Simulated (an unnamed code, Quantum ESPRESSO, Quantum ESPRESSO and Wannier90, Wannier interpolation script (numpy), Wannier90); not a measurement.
# Spin Hall response of SrCd

Wanted: a Wannier model of SrCd with spin–orbit coupling and its spin Hall conductivity.

Main program and level: Quantum ESPRESSO and Wannier90; PBE, plane waves, spinors with spin–orbit coupling; Wannier interpolation.

**1. Set-up**

Symmetry: Pm-3m, No. 221, cubic system. Conventional cell: a = 4.003 Å, b = 4.003 Å, c = 4.003 Å, α = 90.00°, β = 90.00°, γ = 90.00°. Nearest to Sr lie 8 Cd at 3.47 Å. Nearest to Cd lie 8 Sr at 3.47 Å. Farther neighbours are not listed.

Structure file:

```cif
data_structure
_symmetry_space_group_name_H-M 'P 1'
_symmetry_Int_Tables_number 1
_cell_length_a 4.0030
_cell_length_b 4.0030
_cell_length_c 4.0030
_cell_angle_alpha 90.000
_cell_angle_beta 90.000
_cell_angle_gamma 90.000
_cell_volume 64.14
loop_
_atom_site_label
_atom_site_type_symbol
_atom_site_fract_x
_atom_site_fract_y
_atom_site_fract_z
_atom_site_occupancy
Sr1 Sr 0.50000 0.50000 0.50000 1
Cd2 Cd 0.00000 0.00000 0.00000 1
```

The cell is taken from the Crystallography Open Database. 

**2. The state with spin–orbit coupling**

A spin Hall current needs spin–orbit coupling here, so the states are spinors from the start. The run fixes the density and the energy scale for the windows of the Wannier step.

The input, scf.in:

```
&control
  calculation = 'scf', prefix = 'w', outdir = './tmp', pseudo_dir = './pseudo'
/
&system
  ibrav = 0, nat = 2, ntyp = 2
  ecutwfc = 104
  occupations = 'smearing', smearing = 'fd', degauss = 0.003675
  nbnd = 55
  noncolin = .true., lspinorb = .true.
/
&electrons
  conv_thr = 1e-09, mixing_beta = 0.4, mixing_mode = 'TF', electron_maxstep = 100
/
CELL_PARAMETERS angstrom
 4.00300000 0.00000000 0.00000000
 0.00000000 4.00300000 0.00000000
 0.00000000 0.00000000 4.00300000
ATOMIC_SPECIES
 Sr 1.0 Sr.upf
 Cd 1.0 Cd.upf
ATOMIC_POSITIONS crystal
 Sr 0.50000000 0.50000000 0.50000000
 Cd 0.00000000 0.00000000 0.00000000
K_POINTS automatic
 5 5 5 0 0 0
```

The run is started by

```sh
$ OMP_NUM_THREADS=1 mpirun -n 2 pw.x -nk 2 -in scf.in > scf.out
```

Log:

```text
[excerpt: banner, timings and solver notes left out]
Program PWSCF v.7.5 starts
     bravais-lattice index     =            0
     lattice parameter (alat)  =       7.5646  a.u.
     unit-cell volume          =     432.8659 (a.u.)^3
     number of atoms/cell      =            2
     number of atomic types    =            2
     number of electrons       =        30.00
     number of Kohn-Sham states=           55
     kinetic-energy cutoff     =     104.0000  Ry
     charge density cutoff     =     416.0000  Ry
     scf convergence threshold =      1.0E-09
     mixing beta               =       0.4000
     number of iterations used =            8  TF        mixing
     Exchange-correlation= PBE
                           (   1   4   3   4   0   0   0)
     Non magnetic calculation with spin-orbit
     celldm(1)=   7.564574  celldm(2)=   0.000000  celldm(3)=   0.000000
     celldm(4)=   0.000000  celldm(5)=   0.000000  celldm(6)=   0.000000
     crystal axes: (cart. coord. in units of alat)
               a(1) = (   1.000000   0.000000   0.000000 )
               a(2) = (   0.000000   1.000000   0.000000 )
               a(3) = (   0.000000   0.000000   1.000000 )
     reciprocal axes: (cart. coord. in units 2 pi/alat)
               b(1) = (  1.000000  0.000000  0.000000 )
               b(2) = (  0.000000  1.000000  0.000000 )
               b(3) = (  0.000000  0.000000  1.000000 )
     PseudoPot. # 1 for Sr read from file:
     ./pseudo/Sr.upf
     Pseudo is Norm-conserving + core correction, Zval = 10.0
     Generated using ONCVPSP code by D. R. Hamann
     PseudoPot. # 2 for Cd read from file:
     ./pseudo/Cd.upf
     Pseudo is Norm-conserving + core correction, Zval = 20.0
     Generated using ONCVPSP code by D. R. Hamann
     atomic species   valence    mass     pseudopotential
     Sr               10.00     1.00000     Sr( 1.00)
     Cd               20.00     1.00000     Cd( 1.00)
     48 Sym. Ops., with inversion, found
   Cartesian axes
     site n.     atom                  positions (alat units)
         1        Sr     tau(   1) = (   0.5000000   0.5000000   0.5000000  )
         2        Cd     tau(   2) = (   0.0000000   0.0000000   0.0000000  )
     number of k points=    10  Fermi-Dirac smearing, width (Ry)=  0.0037
                       cart. coord. in units 2pi/alat
        k(    1) = (   0.0000000   0.0000000   0.0000000), wk =   0.0080000
        k(    2) = (   0.0000000   0.0000000   0.2000000), wk =   0.0480000
[... cut ...]
   -26.4129 -26.4129  -9.2499  -9.2499  -8.1559  -8.1559  -8.0639  -8.0639
     0.3857   0.3857   0.4096   0.4096   1.0472   1.0472   1.0724   1.0724
     1.1179   1.1179   5.7477   5.7477   8.3611   8.3611  10.2110  10.2110
    11.6711  11.6711  11.8081  11.8081  13.0627  13.0627  14.9947  14.9947
    15.6025  15.6025  17.1574  17.1574  17.3981  17.3981  18.4315  18.4315
    19.3886  19.3886  21.0386  21.0386  21.9504  21.9504  23.2486
          k = 0.2000 0.4000 0.4000 (  7734 PWs)   bands (ev):
   -93.3296 -93.3296 -58.4193 -58.4193 -52.5915 -52.5915 -52.5913 -52.5913
   -26.4065 -26.4065  -9.2743  -9.2743  -8.1868  -8.1868  -8.0926  -8.0926
     0.3893   0.3893   0.4069   0.4069   1.0255   1.0255   1.0857   1.0857
     1.1517   1.1517   6.3243   6.3243   8.9753   8.9753   9.1936   9.1936
    11.4679  11.4679  12.2169  12.2169  13.2424  13.2424  13.6750  13.6750
    15.8150  15.8150  16.3624  16.3624  17.8868  17.8868  18.7641  18.7641
    18.9678  18.9678  20.7209  20.7209  22.7649  22.7649  23.9174
          k = 0.4000 0.4000 0.4000 (  7763 PWs)   bands (ev):
   -93.3296 -93.3296 -58.4193 -58.4193 -52.5915 -52.5915 -52.5915 -52.5915
   -26.4001 -26.4001  -9.2973  -9.2973  -8.1725  -8.1725  -8.1716  -8.1716
     0.4096   0.4096   0.4207   0.4207   1.0222   1.0222   1.1553   1.1553
     1.1578   1.1578   7.1110   7.1110   8.7588   8.7588   8.8815   8.8815
    10.3930  10.3930  12.9789  12.9789  13.2911  13.2911  13.3764  13.3764
    16.4593  16.4593  16.4791  16.4791  17.4539  17.4539  18.5027  18.5027
    18.6121  18.6121  19.3819  19.3819  24.7202  24.7202  24.8013
     the Fermi energy is     9.2564 ev
!    total energy              =    -419.13516569 Ry
     estimated scf accuracy    <          5.2E-10 Ry
     smearing contrib. (-TS)   =      -0.00089197 Ry
     internal energy E=F+TS    =    -419.13427372 Ry
     The total energy is F=E-TS. E is the sum of the following terms:
     one-electron contribution =    -259.80170274 Ry
     hartree contribution      =     135.76290807 Ry
     xc contribution           =     -65.15216671 Ry
     ewald contribution        =    -229.94331235 Ry
     convergence has been achieved in  11 iterations
     XML data file, charge density, pseudopotentials, collected wavefunctions
     Called by init_run:
     Called by electrons:
     Called by c_bands:
     Called by *egterg:
     Called by h_psi:
                                        0.00s GPU  (     239 calls)
     General routines
     Parallel routines
=------------------------------------------------------------------------------=
   JOB DONE.
=------------------------------------------------------------------------------=
=------------------------------------------------------------------------------=
   JOB DONE.
=------------------------------------------------------------------------------=
```

It took 68 s on 2 MPI ranks of Arm Neoverse V2, shared host.

Numbers from this step:

```yaml
fermi_energy: 9.256 eV
```

The run, held to time reversal, converged; its Fermi energy lies at 9.26 eV on this program's zero.

**3. States along a path**

A path that lies mostly off the mesh serves as the test of the interpolation.

The input, bands.in:

```
&control
  calculation = 'bands', prefix = 'w', outdir = './tmp', pseudo_dir = './pseudo', verbosity = 'low'
/
&system
  ibrav = 0, nat = 2, ntyp = 2
  ecutwfc = 104
  occupations = 'smearing', smearing = 'fd', degauss = 0.003675
  nbnd = 55
  noncolin = .true., lspinorb = .true.
/
&electrons
  conv_thr = 1e-09, mixing_beta = 0.4, mixing_mode = 'TF', electron_maxstep = 100, diago_full_acc = .true.
/
CELL_PARAMETERS angstrom
 4.00300000 0.00000000 0.00000000
 0.00000000 4.00300000 0.00000000
 0.00000000 0.00000000 4.00300000
ATOMIC_SPECIES
 Sr 1.0 Sr.upf
 Cd 1.0 Cd.upf
ATOMIC_POSITIONS crystal
 Sr 0.50000000 0.50000000 0.50000000
 Cd 0.00000000 0.00000000 0.00000000
K_POINTS crystal_b
6
 0.00000000 0.00000000 0.00000000 10
 0.00000000 0.50000000 0.00000000 10
 0.50000000 0.50000000 0.00000000 10
 0.00000000 0.00000000 0.00000000 10
 0.50000000 0.50000000 0.50000000 10
 0.00000000 0.50000000 0.00000000 10
```

The run is started by

```sh
$ OMP_NUM_THREADS=1 mpirun -n 2 pw.x -nk 2 -in bands.in > bands.out
```

Log:

```text
[excerpt: banner, timings and solver notes left out]
[banner, memory and clock lines left out]
     bravais-lattice index     =            0
     lattice parameter (alat)  =       7.5646  a.u.
     unit-cell volume          =     432.8659 (a.u.)^3
     number of atoms/cell      =            2
     number of atomic types    =            2
     number of electrons       =        30.00
     number of Kohn-Sham states=           55
     kinetic-energy cutoff     =     104.0000  Ry
     charge density cutoff     =     416.0000  Ry
     Exchange-correlation= PBE
[...]
-93.3300 -93.3300 -58.4196 -58.4196 -52.5918 -52.5918 -52.5914 -52.5914
   -26.4196 -26.4196  -9.2318  -9.2318  -8.1565  -8.1565  -7.9925  -7.9925
     0.3772   0.3772   0.4209   0.4209   1.0367   1.0367   1.1013   1.1013
     1.1110   1.1110   5.7524   5.7524   6.9253   6.9253  11.0849  11.0849
    11.5317  11.5317  11.6543  11.6543  14.6027  14.6027  15.5103  15.5103
    16.3885  16.3885  17.1677  17.1677  18.3959  18.3959  18.5409  18.5409
    18.7771  18.7771  19.1620  19.1620  19.3536  19.3536  24.4861
     XML data file, pseudopotentials, collected wavefunctions
                                        0.00s GPU  (    1448 calls)
                                        0.00s GPU  (    1448 calls)
```

It took 5.3 min on 2 MPI ranks.

**4. Non-self-consistent run**

This interface needs every point of a uniform mesh, without symmetry, and many empty states for the outer window.

The input, nscf.in:

```
&control
  calculation = 'nscf', prefix = 'w', outdir = './tmp', pseudo_dir = './pseudo', verbosity = 'low'
/
&system
  ibrav = 0, nat = 2, ntyp = 2
  ecutwfc = 104
  occupations = 'smearing', smearing = 'fd', degauss = 0.003675
  nbnd = 90
  noncolin = .true., lspinorb = .true.
  nosym = .true., noinv = .true.
/
&electrons
  conv_thr = 1e-09, mixing_beta = 0.4, mixing_mode = 'TF', electron_maxstep = 100, diago_full_acc = .true.
/
CELL_PARAMETERS angstrom
 4.00300000 0.00000000 0.00000000
 0.00000000 4.00300000 0.00000000
 0.00000000 0.00000000 4.00300000
ATOMIC_SPECIES
 Sr 1.0 Sr.upf
 Cd 1.0 Cd.upf
ATOMIC_POSITIONS crystal
 Sr 0.50000000 0.50000000 0.50000000
 Cd 0.00000000 0.00000000 0.00000000
K_POINTS crystal
64
 0.0000000000 0.0000000000 0.0000000000 0.01562500
 0.0000000000 0.0000000000 0.2500000000 0.01562500
 0.0000000000 0.0000000000 0.5000000000 0.01562500
 ... (the rest of the uniform mesh)
```

The run is started by

```sh
$ OMP_NUM_THREADS=1 mpirun -n 2 pw.x -nk 2 -in nscf.in > nscf.out
```

Log:

```text
[excerpt: banner, timings and solver notes left out]
[banner, memory and clock lines left out]
     bravais-lattice index     =            0
     lattice parameter (alat)  =       7.5646  a.u.
     unit-cell volume          =     432.8659 (a.u.)^3
     number of atoms/cell      =            2
     number of atomic types    =            2
     number of electrons       =        30.00
     number of Kohn-Sham states=           90
     kinetic-energy cutoff     =     104.0000  Ry
     charge density cutoff     =     416.0000  Ry
[...]
22.7306  22.7306  26.0683  26.0683  26.1368  26.1368  26.4339  26.4339
    27.3279  27.3279  27.9105  27.9105  27.9679  27.9679  29.5029  29.5029
    32.0437  32.0437  32.0635  32.0635  33.8228  33.8228  33.9118  33.9118
    35.5086  35.5086  35.6234  35.6234  36.0700  36.0700  36.0737  36.0737
    37.0938  37.0938
     the Fermi energy is     9.4911 ev
     (compare with:     9.2564 eV, computed in scf)
     XML data file, pseudopotentials, collected wavefunctions
                                        0.00s GPU  (    1976 calls)
                                        0.00s GPU  (    1976 calls)
```

It took 14 min on 2 MPI ranks; 28 min of CPU time.

**5. Overlaps, projections and spin matrices**

Overlaps between neighbouring points give spreads and the position operator; the spin matrices serve the spin current.

The input, pw2wan.in:

```
&inputpp
  outdir = './tmp', prefix = 'w', seedname = 'w'
  write_mmn = .true., write_amn = .true., write_spn = .true., spn_formatted = .true.
/
```

The run is started by

```sh
$ OMP_NUM_THREADS=1 mpirun -n 2 pw2wannier90.x -in pw2wan.in > pw2wannier90.out
```

Log:

```text
[excerpt: banner, timings and solver notes left out]
[banner, memory and clock lines left out]
     Reading nscf_save data
     ./tmp/w.save/
     IMPORTANT: XC functional enforced from input :
     Exchange-correlation= PBE
                           (   1   4   3   4   0   0   0)
     Any further DFT definition will be discarded
     Please, verify this is what you really want
     Reading collected, re-writing distributed wavefunctions
      Spin CASE ( non-collinear )
  Wannier mode is: standalone
  -----------------
  *** Reading nnkp
  -----------------
[...]
0.500000    0.500000    0.500000  1  1  1    1.000000
[... cut ...]
  *** Compute  A projections
  Number of local k points =       64
  AMN calculated
  ---------------
  *** Compute  M
  ---------------
  Number of local k points =       64
  MMN calculated
  ------------------
  *** Compute  Spin
  ------------------
  Number of local k points =       64
  SPIN calculated
  *** Orbital terms are not computed
  *** SHC terms are not computed
  ----------------
  *** Write bands
  ----------------
  *** Plot info is not printed
  *** Parity info is not printed
  ------------
  *** Stop pp
  ------------
     Internal routines:
     Internal routines:
```

Run time: 1.8 min. Hardware: 2 MPI ranks; 3.6 min of CPU time.

**6. Wannier90**

Wannier90 first disentangles the subspace, then fixes the gauge.

The input, w.win:

```
num_wann = 36
num_bands = 74
exclude_bands = 1-16
dis_win_max = 35.85
dis_froz_max = 12.26
dis_num_iter = 200
dis_conv_tol = 1e-7
dis_mix_ratio = 0.8
num_iter = 200
conv_tol = 1e-6
conv_window = 4
num_print_cycles = 50
guiding_centres = true
spinors = true
spn_formatted = true
write_u_matrices = true
begin projections
f=0.500000,0.500000,0.500000:s;p;d
f=0.000000,0.000000,0.000000:s;p;d
end projections
begin unit_cell_cart
ang
 4.00300000 0.00000000 0.00000000
 0.00000000 4.00300000 0.00000000
 0.00000000 0.00000000 4.00300000
end unit_cell_cart
begin atoms_frac
Sr 0.50000000 0.50000000 0.50000000
Cd 0.00000000 0.00000000 0.00000000
end atoms_frac
mp_grid = 4 4 4
begin kpoints
 0.0000000000 0.0000000000 0.0000000000
 0.0000000000 0.0000000000 0.2500000000
 0.0000000000 0.0000000000 0.5000000000
 ... (the rest of the uniform mesh)
end kpoints
```

The run is started by

```sh
$ OMP_NUM_THREADS=1 mpirun -n 2 wannier90.x w > wannier90.out
```

Log:

```text
[excerpt: banners, tables of k-points and intermediate centres left out]
                                    SYSTEM
                                    ------
                              Lattice Vectors (Ang)
                    a_1     4.003000   0.000000   0.000000
                    a_2     0.000000   4.003000   0.000000
                    a_3     0.000000   0.000000   4.003000
                   Unit Cell Volume:      64.14411  (Ang^3)
                        Reciprocal-Space Vectors (Ang^-1)
                    b_1     1.569619   0.000000   0.000000
                    b_2     0.000000   1.569619   0.000000
                    b_3     0.000000   0.000000   1.569619
 *----------------------------------------------------------------------------*
 |   Site       Fractional Coordinate          Cartesian Coordinate (Ang)     |
 +----------------------------------------------------------------------------+
 | sr   1   0.50000   0.50000   0.50000   |    2.00150   2.00150   2.00150    |
 | cd   1   0.00000   0.00000   0.00000   |    0.00000   0.00000   0.00000    |
 *----------------------------------------------------------------------------*
                                ------------
                                K-POINT GRID
                                ------------
             Grid size =  4 x  4 x  4      Total points =   64
 *---------------------------------- MAIN ------------------------------------*
 |  Number of Wannier Functions               :                36             |
 |  Number of Objective Wannier Functions     :                36             |
 |  Number of input Bloch states              :                74             |
[... cut ...]
  WF centre and spread    4  (  2.001621,  2.001538,  3.080056 )     1.84883045
  WF centre and spread    5  (  3.079628,  2.001607,  2.002062 )     1.85165564
  WF centre and spread    6  (  0.922056,  2.001914,  2.001855 )     1.84693569
  WF centre and spread    7  (  2.001907,  3.080844,  2.002073 )     1.84326217
  WF centre and spread    8  (  2.002035,  3.080693,  2.001889 )     1.84524016
  WF centre and spread    9  (  2.001778,  2.001199,  0.921850 )     1.83015865
  WF centre and spread   10  (  2.001427,  2.001630,  0.921964 )     1.83623353
  WF centre and spread   11  (  2.001977,  2.001599,  2.001781 )     1.88127946
  WF centre and spread   12  (  2.001436,  2.001519,  2.001659 )     1.88166039
  WF centre and spread   13  (  2.001555,  2.001826,  2.001820 )     1.88135686
  WF centre and spread   14  (  2.001465,  2.001512,  2.001680 )     1.88146835
  WF centre and spread   15  (  2.002009,  0.922229,  2.002030 )     1.84438915
  WF centre and spread   16  (  2.001077,  0.921965,  2.001770 )     1.84242418
  WF centre and spread   17  (  2.001607,  2.001269,  2.001523 )     1.88179234
  WF centre and spread   18  (  2.001475,  2.001608,  2.001495 )     1.88186396
  WF centre and spread   19  (  0.653831,  0.298887,  0.036875 )     1.35939526
  WF centre and spread   20  ( -0.016770, -0.690478, -0.005357 )     1.24945114
  WF centre and spread   21  (  0.024963,  0.031183, -0.701598 )     1.26350324
  WF centre and spread   22  ( -0.000836, -0.002570,  0.694054 )     1.25319256
  WF centre and spread   23  ( -0.726509,  0.122333, -0.003377 )     1.32219946
  WF centre and spread   24  (  0.695474, -0.010752, -0.003207 )     1.25476728
  WF centre and spread   25  (  0.086567, -0.739406, -0.003973 )     1.38678964
  WF centre and spread   26  (  0.003318,  0.691886, -0.000937 )     1.25244007
  WF centre and spread   27  ( -0.012649, -0.002459,  0.682444 )     1.24120161
  WF centre and spread   28  ( -0.001557,  0.002044, -0.688862 )     1.24781225
  WF centre and spread   29  ( -0.003324, -0.000120, -0.011925 )     0.55178675
  WF centre and spread   30  (  0.001156, -0.000009,  0.001728 )     0.55003283
  WF centre and spread   31  (  0.000084, -0.006548, -0.008682 )     0.55146785
  WF centre and spread   32  ( -0.000015,  0.000173,  0.003013 )     0.55006365
  WF centre and spread   33  (  0.006330,  0.361374,  0.005506 )     0.97676522
  WF centre and spread   34  ( -0.686916,  0.009435, -0.000474 )     1.24854639
  WF centre and spread   35  ( -0.034460, -0.083366,  0.003130 )     0.64564142
  WF centre and spread   36  (  0.006818,  0.000378,  0.000040 )     0.55050601
  Sum of centres and spreads ( 36.022760, 36.008668, 36.027196 )    51.86872880
         Spreads (Ang^2)       Omega I      =    41.611774940
        ================       Omega D      =     0.003024597
                               Omega OD     =    10.253929262
    Final Spread (Ang^2)       Omega Total  =    51.868728799
 Writing checkpoint file w.chk... done
 *---------------------------------------------------------------------------*
 |                               PLOTTING                                    |
 *---------------------------------------------------------------------------*
 *===========================================================================*
 *===========================================================================*
 All done: wannier90 exiting
```

Numbers from this step:

```
gauge-invariant spread : 41.61 Å²
diagonal spread        : 0.003025 Å²
off-diagonal spread    : 10.25 Å²
total spread           : 51.87 Å²
```

[end of part 1 of 2]

[Logs and program files are shortened in this print: banners, set-up blocks, solver, clock and traceback lines can be left out without a mark of their own.]

[Logs are printed without paths, hosts, clocks, repeated set-up lines and the standing remarks that a program may print on its own settings, such as how far it seeks lower states.]

[Hosts, paths, dates, database ids (printed as entryN), source tags and the programs' standing remarks are cut or masked in the printed files.]

[Where a cell is said to come from a database of computed structures, the database is the Materials Project.]

[Lattice constants of own cells that a recipe calls measured were typed without a cited source.]
